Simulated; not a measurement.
# ZnH2O2 (model structure): what the settings do to the optical spectrum, part 2 of 2

Settings are changed, step by step, from a base run on ZnH2O2 (model structure). The cell was made here by substitution or stacking, whether or not such a phase is known.

DFT, PBE, plane-wave PAW, default files, scalar-relativistic, independent-particle optical response without local fields.

So far. Step 4 (Sum at the mesh points, 13×13×1): The static polarisability stays at 0.940 Å and the least direct gap stays at 2.37 eV, in 48 % of the base run's time. Step 5 (Coarser mesh, 9×9×1): The static polarisability stays at 0.940 Å, the least direct gap stays at 2.37 eV and the onset stays at 3.11 eV, in 57 % of the base run's time.

### 7. Line width, 0.2 eV (continued)

The absorbance of the free sheet has structure finer than the step of the table below, so its rows give means over 0.25 eV, whole bins alone (the curve runs from 0 to 15 eV). Peaks (eV: height): base run 9.350: 6.49, 10.900: 6.25, 14.250: 11.4, 14.900: 10.1; line width, 0.2 eV 9.300: 6.37, 14.250: 10.3.

The runs together. Table of absorbance of the free sheet by photon energy; means over each step:

```csv
photon energy (eV),base run (%),"line width, 0.2 eV (%)"
2.00,0,3.5e-4
2.25,0.00472,0.0127
2.50,0.0794,0.0805
2.75,0.184,0.184
3.00,0.328,0.400
3.25,1.12,1.15
3.50,2.09,1.92
3.75,1.84,1.85
4.00,1.56,1.57
4.25,1.35,1.36
4.50,1.19,1.20
4.75,1.07,1.11
5.00,1.30,1.31
5.25,1.60,1.55
5.50,1.48,1.49
5.75,1.41,1.43
6.00,1.59,1.68
6.25,2.37,2.29
6.50,2.59,2.52
6.75,2.39,2.54
7.00,3.13,3.01
7.25,3.12,3.13
7.50,3.10,3.10
7.75,3.10,3.16
8.00,3.54,3.55
8.25,4.18,4.25
8.50,5.22,5.08
8.75,5.41,5.46
9.00,5.90,5.91
9.25,6.42,6.31
9.50,5.98,5.97
9.75,5.46,5.54
10.00,5.61,5.60
10.25,5.61,5.53
10.50,5.03,5.18
10.75,5.61,5.58
11.00,5.98,5.86
11.25,5.36,5.47
11.50,5.45,5.35
11.75,4.85,4.95
12.00,4.93,4.92
12.25,5.15,5.32
12.50,6.41,6.18
12.75,6.27,6.31
13.00,6.16,6.23
13.25,6.60,6.63
13.50,7.35,7.28
13.75,7.61,7.63
14.00,8.14,8.51
14.25,10.7,10.0
14.50,8.69,8.93
14.75,8.46,8.55
```

The static polarisability hardly moves (0.9402 to 0.9405 Å), the least direct gap stays at 2.37 eV and the onset goes from 3.11 to 3.07 eV, at about the same cost.

### 8. Open boundary along the normal

Images of the sheet along the normal can still act on each other, so their distance or their coupling is changed.

input.yaml reads:

```yaml
crystal:
  lattice:
    - [3.2377604802, -0.0248922568, 0.0]
    - [1.6399375588, 2.7918304666, 0.0]
    - [0.0, 0.0, 18.99]
  atoms:
    - { symbol: Zn, position: [0.3577933323, 0.2878436197, 0.5] }
    - { symbol: O, position: [0.0244717126, -0.0454879053, 0.5541185915] }
    - { symbol: O, position: [0.6911248573, 0.6211652394, 0.4458814085] }
    - { symbol: H, position: [0.0245269761, 0.9545639503, 0.6050471794] }
    - { symbol: H, position: [0.6910730017, 0.6211099759, 0.3949528206] }
  periodic: [true, true, false]
kpoints:
  mp_grid: { grid: [9, 9, 1] }
scf:
  occupations: { method: fixed }
hamiltonian:
  xc: pbe
  pseudopotentials: { kind: paw }
output:
  optics:
    e_range: [0, 15]
    de: 0.05
    sigma: 0.1
    nscf_kmesh: { grid: [15, 15, 1] }
    bands: { spectra_wanted_up_to: 15 }
```

Launch:

```sh
$ dft run input.yaml --threads 4 --pin off --max-ram 8192MiB --backend cpu --events-out ev --progress --plain --runs-dir out
```

Numbers of over 12 decimals in the logs are rounded to 6 here.

What it wrote:

```text
[...]
Crystal: 5 atoms, lattice volume = 288.560 Å³
Basis set: ecut = 420 eV, 5735 PW (Γ)
Bands: 18, of which v1, the nominal top of the filled ones, is band 13 counted from 1 (12 counted from 0)
[...]
k-points: 25 of 81
[...]
SCF 1 converged in 10 iterations: F = -4486.219632 eV  dr2 = 9.87e-13
[...]
SCF converged after 10 iterations
Free energy (F): -4486.219632 eV
[...]
Fermi energy:    -4.010371 eV
[...]
(head of the table of spectra)
# eps_inf(xx yy zz) = 1.371767 1.371783 1.334066
# eps_inf_bands = all
# eps_inf_summed_bands(xx yy zz) = 1.339792 1.339807 1.308385
# eps_inf_completed(xx yy zz) = 1.371767 1.371783 1.334066
# k_sum = mesh_cells
# eps2_relative_error = 0.0012
# eps_inf_relative_error = 0.0054
# f_sum_n_eff(xx yy zz) = 8.518918 8.518684 10.550428 of n_electrons = 26.000000
# f_sum_n_eff_momentum_only(xx yy zz) = 8.224005 8.223437 10.139275
# n_bands = 66
# n_bands_set_by = photon_energy
# valid_up_to_ev = 20.301839
# evaluated_top_ev = 43.450000
# all_electron_strengths = true
# band_completion = completed
# lanczos_steps = 8
# wanted_up_to_ev = 15.000000
# change_inside_cells = 0.0005 (estimated)
```

Run time: 22 s. Hardware: 4 threads of Intel Xeon 6975P-C (Granite Rapids), shared host; peak memory 1.6 GiB; 83 s of CPU time.

Read-outs, printed or worked out from the files:

```
static polarisability along x                         : 0.9402 Å
onset (0.5 % absorbance, or the direct gap if higher) : 3.101 eV
strongest absorbance peak                             : 14.24 eV
peak absorbance                                       : 10.78 %
least direct gap on the mesh                          : 2.368 eV
bands summed                                          : 66
spectra valid up to                                   : 20.30 eV
program's estimate of the k-sum error in Im epsilon   : 0.12 %
electrons in the f-sum                                : 8.519
```

The absorbance of the free sheet has structure finer than the step of the table below, so its rows give means over 0.5 eV, whole bins alone (the curve runs from 0 to 15 eV). Peaks (eV: height): base run 9.35: 6.49, 10.90: 6.25, 14.25: 11.4, 14.90: 10.1; open boundary along the normal 9.30: 6.41, 11.10: 6.46, 12.35: 6.48, 14.25: 10.8.

The runs together. The absorbance of the free sheet by photon energy; means over each step:

```csv
photon energy (eV),base run (%),open boundary along the normal (%)
2.0,6.6e-5,6.2e-5
2.5,0.0822,0.0814
3.0,0.410,0.412
3.5,1.89,1.88
4.0,1.57,1.57
4.5,1.19,1.25
5.0,1.31,1.22
5.5,1.49,1.43
6.0,1.71,1.89
6.5,2.49,2.61
7.0,2.97,2.44
7.5,3.10,3.30
8.0,3.54,3.86
8.5,5.03,4.89
9.0,5.92,5.82
9.5,5.96,6.07
10.0,5.61,5.47
10.5,5.20,5.31
11.0,5.84,5.78
11.5,5.32,5.39
12.0,4.89,5.13
12.5,6.10,5.70
13.0,6.25,6.11
13.5,7.26,7.50
14.0,8.66,8.85
14.5,8.95,8.93
```

The static polarisability stays at 0.940 Å, the least direct gap stays at 2.37 eV and the onset hardly moves (3.105 to 3.101 eV), at 1.9 times the base run's time.

### 9. The ladder

Missteps, static runs and runs along another axis are left out of this table.

Times are for 4 threads of Intel Xeon 6975P-C (Granite Rapids), shared host. The series side by side:

```csv
no.,run,static polarisability along x (Å),least direct gap on the mesh (eV),time,memory (GiB)
1,spectrum,0.9402,2.366,11 s,1.2
2,"sum at the mesh points, 13×13×1 (k not converged)",0.9401,2.366,5.4 s,0.70
3,"coarser mesh, 9×9×1",0.9401,2.366,6.5 s,0.85
4,"line width, 0.2 eV",0.9405,2.366,11 s,1.2
5,open boundary along the normal,0.9402,2.368,22 s,1.6
```

### 10. Outcome

| Quantity | Value |
| --- | --- |
| static polarisability along x | 0.940 Å |
| onset (0.5 % absorbance, or the direct gap if higher) | 3.11 eV |
| strongest absorbance peak | 14.2 eV |
| peak absorbance | 11.4 % |

What this shows: The static polarisability changes by under 1 % in “line width, 0.2 eV”, “coarser mesh, 9×9×1”, “sum at the mesh points, 13×13×1” and “open boundary along the normal”. The absorbance passes 0.5 % only at 3.11 eV, 0.74 eV above the least direct gap: the lowest transitions are weak or forbidden for this polarisation, or few states take part. Excitons and phonon-assisted transitions are missing, and so are local fields; PBE gaps are as a rule too small, which pulls the onset down and the polarisability up. In the base run ε includes the program's bounded estimate of what the bands above those summed add. In the base run the cell is 19.0 Å high, and the in-plane polarisability is (ε − 1) times that height over 4π; a run in another cell uses its own height.

[Logs are printed without paths, hosts, clocks, repeated set-up lines and the standing remarks that a program may print on its own settings, such as how far it seeks lower states.]

[Hosts, paths, dates, database ids (printed as entryN), source tags and the programs' standing remarks are cut or masked in the printed files.]
